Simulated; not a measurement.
**Collinear magnetic orders of TbNi2B2C**

A self-consistent run ends on one state, which hangs on the start. Several orders of TbNi2B2C are therefore started and their energies compared.

Main program and level: unnamed code; PBE with U = 6 eV on Tb f; plane-wave spin-polarised DFT, collinear, default PAW files, self-consistent single point.

In doubt: a part-filled 4f shell, where there is one, can sit in one of many states, so energies may not be the lowest and differences between runs may mislead.

## Step 1: Starting point

Symmetry: I4/mmm, No. 139, tetragonal system. Conventional cell: a = 3.548 Å, b = 3.548 Å, c = 10.448 Å, α = 90.00°, β = 90.00°, γ = 90.00°. Tb has 4 C at 2.51 Å and 8 B at 2.92 Å nearest. Ni has 4 B at 2.10 Å nearest. Nearest to B lie 1 C at 1.49 Å and 4 Ni at 2.10 Å and 4 Tb at 2.92 Å. Nearest to C lie 2 B at 1.49 Å and 4 Tb at 2.51 Å. Farther neighbours are not listed.

Coordinates:

```cif
data_structure
_symmetry_space_group_name_H-M 'I4/mmm'
_symmetry_Int_Tables_number 139
_cell_length_a 3.5476
_cell_length_b 3.5476
_cell_length_c 10.4484
_cell_angle_alpha 90.000
_cell_angle_beta 90.000
_cell_angle_gamma 90.000
_cell_volume 131.50
loop_
_atom_site_label
_atom_site_type_symbol
_atom_site_symmetry_multiplicity
_atom_site_Wyckoff_symbol
_atom_site_fract_x
_atom_site_fract_y
_atom_site_fract_z
_atom_site_occupancy
Tb1 Tb 2 b 0.50000 0.50000 0.00000 1
Ni1 Ni 4 d 0.00000 0.50000 0.25000 1
B1 B 4 e 0.00000 0.00000 0.14250 1
C1 C 2 a 0.00000 0.00000 0.00000 1
```

## Step 2: Run 1 (ferro +++)

The first start has every moment pointing the same way.

Contents of input.yaml:

```yaml
crystal:
  lattice:
    - [-1.773785, 1.773785, 5.2242]
    - [1.773785, -1.773785, 5.2242]
    - [1.773785, 1.773785, -5.2242]
  atoms:
    - { symbol: Tb, position: [0.5, 0.5, 0.0], spin: 6.0 }
    - { symbol: Ni, position: [0.75, 0.25, 0.5], spin: 1.0 }
    - { symbol: Ni, position: [0.25, 0.75, 0.5], spin: 1.0 }
    - { symbol: B, position: [0.1425, 0.1425, 0.0] }
    - { symbol: B, position: [0.8575, 0.8575, 0.0] }
    - { symbol: C, position: [0.0, 0.0, 0.0] }
magnetization:
  spin_polarized: true
kpoints:
  mp_grid: { grid: [18, 18, 18] }
hamiltonian:
  xc: pbe
  hubbard: { sites: [{ species: Tb, l: f, u_eff: 6.0 }] }
scf:
  occupations: { method: fermi_dirac, width: 0.1 }
checkpoint:
  write: ground.run
  compress: false
  write_wavefunctions: false
  write_every: 100000
```

The run is started by

```console
dft run input.yaml --threads 4 --pin off --max-ram 8192MiB --backend cpu --events-out ev --progress --plain --runs-dir out
```

Numbers of over 12 decimals in the logs are rounded to 6 here.

The log of the run:

```text
basis.fft_grid_basis auto: the FFT boxes are laid along the combinations [[1, 0, 1], [0, 1, 1], [0, 0, 1]] of the cell's own vectors, 3.548, 3.548 and 5.795 Å long. The dense box has 24×24×40 points. Along the cell's own vectors, as sized, it would have 40×40×40, 2.78 times as many. Of the 16 symmetry operations that the crystal satisfies within crystal.symmetry.tolerance (time reversal apart; of a slab, those that k [...]
Tb: projections on atomic orbitals take those of the free atom [Kr 4d10] 4f9 5s2 5p6 5d0 6s2, of charge +0.00 (hamiltonian.pseudopotentials.projection_atoms); the dataset's partial waves leave at most 4.5e-4 of an orbital's norm unspanned inside its sphere
Ni: projections on atomic orbitals take those of the free atom [Ne] 3s2 3p6 3d8 4s2, of charge +0.00 (hamiltonian.pseudopotentials.projection_atoms); the dataset's partial waves leave at most 1.6e-6 of an orbital's norm unspanned inside its sphere
B: projections on atomic orbitals take those of the free atom [He] 2s2 2p1, of charge +0.00 (hamiltonian.pseudopotentials.projection_atoms); the dataset's partial waves leave at most 3.0e-9 of an orbital's norm unspanned inside its sphere
C: projections on atomic orbitals take those of the free atom [He] 2s2 2p2, of charge +0.00 (hamiltonian.pseudopotentials.projection_atoms); the dataset's partial waves leave at most 3.7e-9 of an orbital's norm unspanned inside its sphere
Engine: dft, aarch64-unknown-linux-gnu
Pseudopotentials: kind: paw
Pseudopotential: Tb, paw, valence charge 19, recommended cutoff 420 eV (normal), Tb.paw
Pseudopotential: Ni, paw, valence charge 18, recommended cutoff 420 eV (normal), Ni.paw
Pseudopotential: B, paw, valence charge 3, recommended cutoff 420 eV (normal), B.paw
Pseudopotential: C, paw, valence charge 4, recommended cutoff 420 eV (normal), C.paw
Functional definition: PBE
  parameter kappa = 0.804
  parameter beta = 0.066725
  exchange = pbe_x(kappa = kappa, mu = beta*pi^2/3)
  correlation = pbe_c(beta = beta)
Crystal: 6 atoms, lattice volume = 65.748 Å³
Basis set: ecut = 420 eV, 1297 PW (Γ), FFT grids on a1+a3, a2+a3, a3
Bands: 46, of which v1, the nominal top of the filled ones, is band 33 counted from 1 (32 counted from 0)
Symmetry: 16 space group operations
Space group: I4/mmm (ITA 139), of the structure as read, at distance tolerance 4.0e-5 Å
Magnetic group: BNS 139.531 (UNI 1191), of the structure as read, at distance tolerance 4.0e-5 Å
k-points: 480 of 5832
Non-local potential: Tb, projectors of the file, l = 0: 3, l = 1: 2, l = 2: 2, l = 3: 3
Non-local potential: Ni, projectors of the file, l = 0: 3, l = 1: 2, l = 2: 3, l = 3: 1
Non-local potential: B, projectors of the file, l = 0: 2, l = 1: 2, l = 2: 1
Non-local potential: C, projectors of the file, l = 0: 2, l = 1: 2, l = 2: 1
PAW form: soft (Blöchl's): semilocal exchange-correlation on the pseudo side does not see the compensation charge
PAW one-centre angular grid: Tb, 590 points (default); XC on 64 Gauss nodes
PAW one-centre angular grid: Ni, 590 points (default); XC on 64 Gauss nodes
PAW one-centre angular grid: B, 110 points (default); XC on 64 Gauss nodes
PAW one-centre angular grid: C, 110 points (default); XC on 64 Gauss nodes
Initial density: superposition of atomic densities (chi_scale 0.1, normalization cell, long waves kept (reshape's long-wave potential 0.07 eV rms))
Starting moments: Σ|m| = 2 μB on 2 of 6 sites
Initial wavefunctions: pseudopotential atomic-orbital guess
Functional: x = pbe(κ = 0.804, μ = 0.219515), c = pbe(β = 0.066725)
SCF iter   1: F=—  HF=-22190.630581 eV  |F-HF|=—  |Δ(HF+E_count)|=         —  Δρ=1.17e-1 (↑3.74e-2 ↓1.17e-1)  dr2=1.33e1  dr2_m=2.22e0  M=6.604 μB ∫|m|=6.699 μB  β_m=0.30  ethr=3.10e-3  ⟨swp⟩=5.8  Hψ=153979  notcnv=0  defer=391
preconditioner: auto → Kerker (q_TF=auto, 2.723 Å⁻¹)  [metal: Δε(μ)=0.003 eV  Ē_g=10.651 eV  σ=0.100 eV  W_gap=0.01  n_scr=24 (ndim 8)  ℏωp=31.4 eV  f_vac=0.000  D(μ)=2.41/eV (n_scr^D=24)]
spin=Collinear: Kerker preconditioning applied to the charge; magnetization (m = ρ↑ − ρ↓) channel mixes plain (no charge-response kernel on spin).
SCF iter   2: F=—  HF=-22189.729797 eV  |F-HF|=—  |Δ(HF+E_count)|=   9.01e-1  Δρ=6.05e-2 (↑5.17e-2 ↓6.05e-2)  dr2=5.68e0  dr2_m=1.16e0  M=6.604 μB ∫|m|=6.730 μB  β_m=0.48  ethr=3.10e-3  ⟨swp⟩=2.3  Hψ=75797  notcnv=0  defer=4
SCF iter   3: F=—  HF=-22189.670644 eV  |F-HF|=—  |Δ(HF+E_count)|=   5.92e-2  Δρ=9.16e-2 (↑3.16e-2 ↓9.16e-2)  dr2=9.69e0  dr2_m=6.19e-1  M=6.277 μB ∫|m|=6.396 μB  β_m=0.44  ethr=3.10e-3  ⟨swp⟩=3.1  Hψ=90505  notcnv=0  defer=1
SCF iter   4: F=—  HF=-22188.506476 eV  |F-HF|=—  |Δ(HF+E_count)|=    1.16e0  Δρ=1.78e-2 (↑1.78e-2 ↓8.03e-3)  dr2=3.37e-1  dr2_m=4.59e-2  M=6.253 μB ∫|m|=6.382 μB  β_m=0.48  ethr=3.10e-3  ⟨swp⟩=3.2  Hψ=84318  notcnv=0  defer=1
SCF iter   5: F=—  HF=-22188.481088 eV  |F-HF|=—  |Δ(HF+E_count)|=   2.54e-2  Δρ=8.14e-3 (↑6.23e-3 ↓8.14e-3)  dr2=1.51e-1  dr2_m=2.00e-2  M=6.209 μB ∫|m|=6.326 μB  β_m=0.65  ethr=5.19e-4  ⟨swp⟩=2.9  Hψ=82445  notcnv=0  defer=3
SCF iter   6: F=—  HF=-22188.482042 eV  |F-HF|=—  |Δ(HF+E_count)|=   9.54e-4  Δρ=5.20e-3 (↑5.20e-3 ↓2.46e-3)  dr2=2.31e-2  dr2_m=1.84e-3  M=6.159 μB ∫|m|=6.259 μB  β_m=0.83  ethr=2.33e-4  ⟨swp⟩=2.8  Hψ=74980  notcnv=0
SCF iter   7: F=—  HF=-22188.483601 eV  |F-HF|=—  |Δ(HF+E_count)|=   1.56e-3  Δρ=1.11e-3 (↑6.02e-4 ↓1.11e-3)  dr2=1.44e-3  dr2_m=7.48e-5  M=6.125 μB ∫|m|=6.215 μB  β_m=0.89  ethr=3.55e-5  ⟨swp⟩=1.7  Hψ=57947  notcnv=0
SCF iter   8: F=—  HF=-22188.485071 eV  |F-HF|=—  |Δ(HF+E_count)|=   1.47e-3  Δρ=1.83e-3 (↑1.31e-3 ↓1.83e-3)  dr2=4.83e-3  dr2_m=6.38e-5  M=6.120 μB ∫|m|=6.209 μB  β_m=0.89  ethr=2.22e-6  ⟨swp⟩=2.0  Hψ=70394  notcnv=0
SCF iter   9: F=—  HF=-22188.484679 eV  |F-HF|=—  |Δ(HF+E_count)|=   3.93e-4  Δρ=3.95e-4 (↑3.95e-4 ↓7.84e-5)  dr2=8.53e-5  dr2_m=2.44e-5  M=6.119 μB ∫|m|=6.207 μB  β_m=0.94  ethr=2.22e-6  ⟨swp⟩=2.2  Hψ=59398  notcnv=0
SCF iter  10: F=—  HF=-22188.484665 eV  |F-HF|=—  |Δ(HF+E_count)|=   1.34e-5  Δρ=2.35e-4 (↑2.35e-4 ↓8.93e-5)  dr2=4.88e-5  dr2_m=4.00e-6  M=6.116 μB ∫|m|=6.204 μB  β_m=0.80  ethr=1.31e-7  ⟨swp⟩=2.0  Hψ=60440  notcnv=0
Initial density: handed on by an earlier stage of this run
Starting moments: Σ|m| = 2 μB on 2 of 6 sites; this step starts from the density that it was given
[...]
iteration 1: the SCF starts in the orbital order of the open f shells that the search before it chose, by its bands or by converging an SCF in each of two, with that order's moments; no other order was found more than 0.2 meV higher (one found slightly lower counts as degenerate)
preconditioner: auto → Kerker (q_TF=auto, 2.723 Å⁻¹)  [metal: Δε(μ)=0.004 eV  Ē_g=11.384 eV  σ=0.100 eV  W_gap=0.01  n_scr=24 (ndim 8)  ℏωp=31.4 eV  f_vac=0.000  D(μ)=2.66/eV (n_scr^D=24)]
spin=Collinear: Kerker preconditioning applied to the charge; magnetization (m = ρ↑ − ρ↓) channel mixes plain (no charge-response kernel on spin).
SCF iter   2: F=—  HF=-22188.509736 eV  |F-HF|=—  |Δ(HF+E_count)|=         —  Δρ=2.92e-3 (↑2.78e-3 ↓2.92e-3)  dr2=1.83e-2  dr2_m=7.80e-5  M=6.103 μB ∫|m|=6.196 μB  β_m=0.30  ethr=1.54e-6  ⟨swp⟩=3.2  Hψ=119086  notcnv=0
Mixer restart at iter 2: flushing history
SCF iter   3: F=—  HF=-22188.508746 eV  |F-HF|=—  |Δ(HF+E_count)|=   9.89e-4  Δρ=1.84e-3 (↑1.84e-3 ↓1.67e-3)  dr2=4.55e-3  dr2_m=4.09e-5  M=6.103 μB ∫|m|=6.198 μB  β_m=0.25  ethr=1.54e-6  ⟨swp⟩=2.2  Hψ=82692  notcnv=0  defer=13
SCF iter   4: F=—  HF=-22188.508214 eV  |F-HF|=—  |Δ(HF+E_count)|=   5.33e-4  Δρ=4.49e-4 (↑4.49e-4 ↓2.67e-4)  dr2=4.27e-4  dr2_m=3.19e-5  M=6.103 μB ∫|m|=6.197 μB  β_m=0.51  ethr=1.54e-6  ⟨swp⟩=2.0  Hψ=72177  notcnv=0
SCF iter   5: F=—  HF=-22188.508162 eV  |F-HF|=—  |Δ(HF+E_count)|=   5.19e-5  Δρ=1.95e-4 (↑1.95e-4 ↓1.39e-4)  dr2=4.97e-5  dr2_m=9.48e-7  M=6.102 μB ∫|m|=6.198 μB  β_m=0.75  ethr=6.57e-7  ⟨swp⟩=2.3  Hψ=64630  notcnv=0
SCF iter   6: F=—  HF=-22188.508159 eV  |F-HF|=—  |Δ(HF+E_count)|=   2.75e-6  Δρ=8.13e-5 (↑8.13e-5 ↓5.76e-5)  dr2=8.46e-6  dr2_m=1.12e-7  M=6.101 μB ∫|m|=6.198 μB  β_m=0.68  ethr=7.65e-8  ⟨swp⟩=2.6  Hψ=70307  notcnv=0
SCF iter   7: F=—  HF=-22188.508157 eV  |F-HF|=—  |Δ(HF+E_count)|=   1.85e-6  Δρ=3.93e-5 (↑2.78e-5 ↓3.93e-5)  dr2=3.49e-6  dr2_m=2.73e-8  M=6.101 μB ∫|m|=6.198 μB  β_m=0.69  ethr=1.30e-8  ⟨swp⟩=2.0  Hψ=65741  notcnv=0
SCF iter   8: F=—  HF=-22188.508157 eV  |F-HF|=—  |Δ(HF+E_count)|=   3.75e-8  Δρ=4.62e-5 (↑3.91e-5 ↓4.62e-5)  dr2=4.30e-6  dr2_m=8.03e-9  M=6.101 μB ∫|m|=6.197 μB  β_m=0.81  ethr=5.37e-9  ⟨swp⟩=1.0  Hψ=44171  notcnv=0
SCF iter   9: F=—  HF=-22188.508157 eV  |F-HF|=—  |Δ(HF+E_count)|=   3.58e-7  Δρ=5.65e-6 (↑4.04e-6 ↓5.65e-6)  dr2=6.73e-8  dr2_m=5.56e-10  M=6.101 μB ∫|m|=6.197 μB  β_m=0.89  ethr=5.37e-9  ⟨swp⟩=1.1  Hψ=44245  notcnv=0
SCF iter  10: F=-22188.508157 eV  HF=-22188.508157 eV  |F-HF|=1.46e-9  |Δ(HF+E_count)|=   6.01e-9  Δρ=8.03e-7 (↑7.11e-7 ↓8.03e-7)  dr2=2.30e-9  dr2_m=4.84e-11  M=6.101 μB ∫|m|=6.197 μB  ethr=1.04e-10  ⟨swp⟩=1.5  Hψ=105570  notcnv=0
SCF 1 converged in 10 iterations: F = -22188.508157 eV  dr2 = 2.30e-9
  greatest PAW one-centre occupation: 1.000 electrons in one spin orbital (limit 2), on the Ni atom at site 2 (counted from 0), in its partial waves of l = 1
SCF converged after 20 iterations (10 of them in the search for the orbital order of the open f shells)
Magnetization: 6.1013 μB (35.5506 up, 29.4494 down)
Absolute magnetization: 6.1983 μB (∫|ρ↑−ρ↓|, with the PAW one-centre terms)
Spin contamination: 0.1094 ħ² per cell (⟨S²⟩ above its minimum at these occupations)
Per-site moments (μB) at R_I (Å): [(5.962620, 1.034761), (0.015749, 0.866044), (0.015749, 0.866044), (-0.00198729, 0.614170), (-0.00198729, 0.614170), (-0.019824, 0.614170)]
Free energy (F): -22188.508157 eV
Harris-Foulkes:  -22188.508157 eV  (|F-HF|=1.46e-9)
Internal energy: -22188.419150 eV  (E = F + TS)
E sigma→0 (E₀):  -22188.463653 eV
Entropy (-TS):   -0.089007 eV (-14.835 meV/atom)
Fermi energy:    15.542510 eV
--- Per-component energies (eV) ---
  E_band       = -587.054860
  E_kinetic    = 1113.533657
  E_local      = -11108.930271  (includes V_loc(G=0)·N_el)
  E_nonlocal   = 1968.435002
  E_hartree    = 4680.977459
  E_xc         = -476.929667
  E_vxc        = -567.090871  (∫ρ·V_xc dr)
  E_hubbard    = 0.235559  (on-site DFT+U / exact-exchange correction)
  E_vhub       = -23.578912  (the Hubbard potential's part of the band-sum identity)
  E_paw        = -10222.370218  (= ΣΔE_a)
  E_vpaw       = -1331.379381  (= ΣTr[D̂ρ^β])
  E_aug_tail   = 0.000960  (compensation charges beyond the density's cutoff)
  E_ewald      = -8143.371631
  E_smearing   = -0.089007  (= −TS)
  E_closure    = 0.000000  (closes the sum)
  Σ components = -22188.508157   (vs F -22188.508157, Δ=0.00e0)
Occupation matrices written to <dir>
```

Wall time 3.3 min (4 threads of Arm Neoverse V2, shared host); peak memory 2.6 GiB; 12 min of CPU time.

In the SCF lines HF is the Harris–Foulkes energy and dr2 the Hartree energy of the density residual, in eV; the loop may stop once dr2 is under the threshold and the program's other checks hold. Hψ counts applications of the Hamiltonian.

Site moment by atom:

| atom | site moment (μB) |
| --- | --- |
| Tb1 | 5.96 |
| Ni2 | 0.02 |
| Ni3 | 0.02 |
| B4 | 0.00 |
| B5 | 0.00 |
| C6 | -0.02 |

The run ends ferromagnetic, with moments up to 5.96 μB; some typed moments fell under 0.15 μB.

## Step 3: Order 2, typed as antiferro q=(0,1/2,0) +−+−+−

Wavevectors q are in fractions of the reciprocal vectors of the first cell as typed.

Opposed moments come next; the k mesh has the same density, so that energies compare.

The shells start from the occupation matrices of the lowest run so far, in the hope that the orders share one orbital state.

This order needs a doubled cell of 12 atoms.

Contents of input.yaml:

```yaml
crystal:
  lattice:
    - [-1.773785, 1.773785, 5.2242]
    - [3.54757, -3.54757, 10.4484]
    - [1.773785, 1.773785, -5.2242]
  atoms:
    - { symbol: Tb, position: [0.5, 0.25, 0.0], spin: 6.0 }
    - { symbol: Tb, position: [0.5, 0.75, 0.0], spin: -6.0 }
    - { symbol: Ni, position: [0.75, 0.125, 0.5], spin: 1.0 }
    - { symbol: Ni, position: [0.75, 0.625, 0.5], spin: -1.0 }
    - { symbol: Ni, position: [0.25, 0.375, 0.5], spin: 1.0 }
    - { symbol: Ni, position: [0.25, 0.875, 0.5], spin: -1.0 }
    - { symbol: B, position: [0.1425, 0.07125, 0.0] }
    - { symbol: B, position: [0.1425, 0.57125, 0.0] }
    - { symbol: B, position: [0.8575, 0.42875, 0.0] }
    - { symbol: B, position: [0.8575, 0.92875, 0.0] }
    - { symbol: C, position: [0.0, 0.0, 0.0] }
    - { symbol: C, position: [0.0, 0.5, 0.0] }
magnetization:
  spin_polarized: true
kpoints:
  mp_grid: { grid: [18, 9, 18] }
hamiltonian:
  xc: pbe
  hubbard:
    occupation_matrices:
      a0_more:
        matrix:
          - [0.9958, 0.0, 0.0, 0.0, 0.0, 0.0, 0.0]
          - [0.0, 0.9956, 0.0, 0.0, 0.0, -0.0002, 0.0]
          - [0.0, 0.0, 0.9956, 0.0, 0.0, 0.0, 0.0002]
          - [0.0, 0.0, 0.0, 0.9969, 0.0, 0.0, 0.0]
          - [0.0, 0.0, 0.0, 0.0, 0.9959, 0.0, 0.0]
          - [0.0, -0.0002, 0.0, 0.0, 0.0, 0.9957, 0.0]
          - [0.0, 0.0, 0.0002, 0.0, 0.0, 0.0, 0.9957]
      a0_less:
        matrix:
          - [0.004, 0.0, 0.0, 0.0, 0.0, 0.0, 0.0]
          - [0.0, 0.0087, 0.0, 0.0, 0.0, 0.0049, 0.0]
          - [0.0, 0.0, 0.0087, 0.0, 0.0, 0.0, -0.0049]
          - [0.0, 0.0, 0.0, 0.9975, 0.0, 0.0, 0.0]
          - [0.0, 0.0, 0.0, 0.0, 0.0063, 0.0, 0.0]
          - [0.0, 0.0049, 0.0, 0.0, 0.0, 0.0101, 0.0]
          - [0.0, 0.0, -0.0049, 0.0, 0.0, 0.0, 0.0101]
    sites:
      - { site: 0, l: f, u_eff: 6.0, starting_ns: [{ spin: up, occupation_matrix: a0_more }, { spin: down, occupation_matrix: a0_less }] }
      - { site: 1, l: f, u_eff: 6.0, starting_ns: [{ spin: up, occupation_matrix: a0_less }, { spin: down, occupation_matrix: a0_more }] }
scf:
  occupations: { method: fermi_dirac, width: 0.1 }
  lower_state_search: "off"
checkpoint:
  write: ground.run
  compress: false
  write_wavefunctions: false
  write_every: 100000
```

The log of the run:

```text
basis.fft_grid_basis auto: the FFT boxes are laid along the combinations [[1, 0, 1], [0, 1, 2], [0, 0, 1]] of the cell's own vectors, 3.548, 7.095 and 5.795 Å long. The dense box has 24×48×40 points. Along the cell's own vectors, as sized, it would have 40×80×40, 2.78 times as many. Of the 4 symmetry operations that the crystal satisfies within crystal.symmetry.tolerance (time reversal apart; of a slab, those that ke [...]
Tb: projections on atomic orbitals take those of the free atom [Kr 4d10] 4f9 5s2 5p6 5d0 6s2, of charge +0.00 (hamiltonian.pseudopotentials.projection_atoms); the dataset's partial waves leave at most 4.5e-4 of an orbital's norm unspanned inside its sphere
Ni: projections on atomic orbitals take those of the free atom [Ne] 3s2 3p6 3d8 4s2, of charge +0.00 (hamiltonian.pseudopotentials.projection_atoms); the dataset's partial waves leave at most 1.6e-6 of an orbital's norm unspanned inside its sphere
B: projections on atomic orbitals take those of the free atom [He] 2s2 2p1, of charge +0.00 (hamiltonian.pseudopotentials.projection_atoms); the dataset's partial waves leave at most 3.0e-9 of an orbital's norm unspanned inside its sphere
C: projections on atomic orbitals take those of the free atom [He] 2s2 2p2, of charge +0.00 (hamiltonian.pseudopotentials.projection_atoms); the dataset's partial waves leave at most 3.7e-9 of an orbital's norm unspanned inside its sphere
Engine: dft, aarch64-unknown-linux-gnu
Pseudopotentials: kind: paw
Pseudopotential: Tb, paw, valence charge 19, recommended cutoff 420 eV (normal), Tb.paw
Pseudopotential: Ni, paw, valence charge 18, recommended cutoff 420 eV (normal), Ni.paw
Pseudopotential: B, paw, valence charge 3, recommended cutoff 420 eV (normal), B.paw
Pseudopotential: C, paw, valence charge 4, recommended cutoff 420 eV (normal), C.paw
Functional definition: PBE
  parameter kappa = 0.804
  parameter beta = 0.066725
  exchange = pbe_x(kappa = kappa, mu = beta*pi^2/3)
  correlation = pbe_c(beta = beta)
Error: memory limit exceeded: the `cold-start seed` phase needs 8.71 GiB against the run's memory maximum of 8.00 GiB; largest carriers: wavefunctions 5.22 GiB, hubbard atomic tables 2.91 GiB, unmodelled-tail allowance 0.36 GiB, plane-wave basis 0.12 GiB, ion tables 0.09 GiB; a later phase of this entry needs more than this one; wavefunction blocks cannot be spilled: the DFT+U terms tabulate every k-point at once
with nothing else changed it takes a maximum of at least 8.71 GiB, with nothing to spare, and 9.58 GiB leaves up to a tenth: --max-ram 9.58GiB where that set the maximum, else more of the term that did, and with no share typed, where 9.58 GiB is over 0.88 of the host's memory or its container's limit, a share of 0.88 or more that holds the maximum too (--max-ram-frac F), where one does; The budget is ten elevenths of [...]
```

Run time: 9.2 s. Hardware: 4 threads; peak memory 3.4 GiB.

The program refused the input before any cycle.

The program's message: “Error: memory limit exceeded: the `cold-start seed` phase needs 8.71 GiB against the run's memory maximum of 8.00 GiB; largest carriers: wavefunctions 5.22 GiB, hubbard atomic tables 2.91 GiB, unmodel …”

The program's reason: memory limit exceeded: the `cold-start seed` phase needs 8.71 GiB against the run's memory maximum of 8.00 GiB.

(Part 1 of 2 ends here.)

[Logs and program files are shortened in this print: banners, set-up blocks, solver, clock and traceback lines can be left out without a mark of their own.]

[Logs are printed without paths, hosts, clocks, repeated set-up lines and the standing remarks that a program may print on its own settings, such as how far it seeks lower states.]

[Hosts, paths, dates, database ids (printed as entryN), source tags and the programs' standing remarks are cut or masked in the printed files.]

[Where a cell is said to come from a database of computed structures, the database is the Materials Project.]
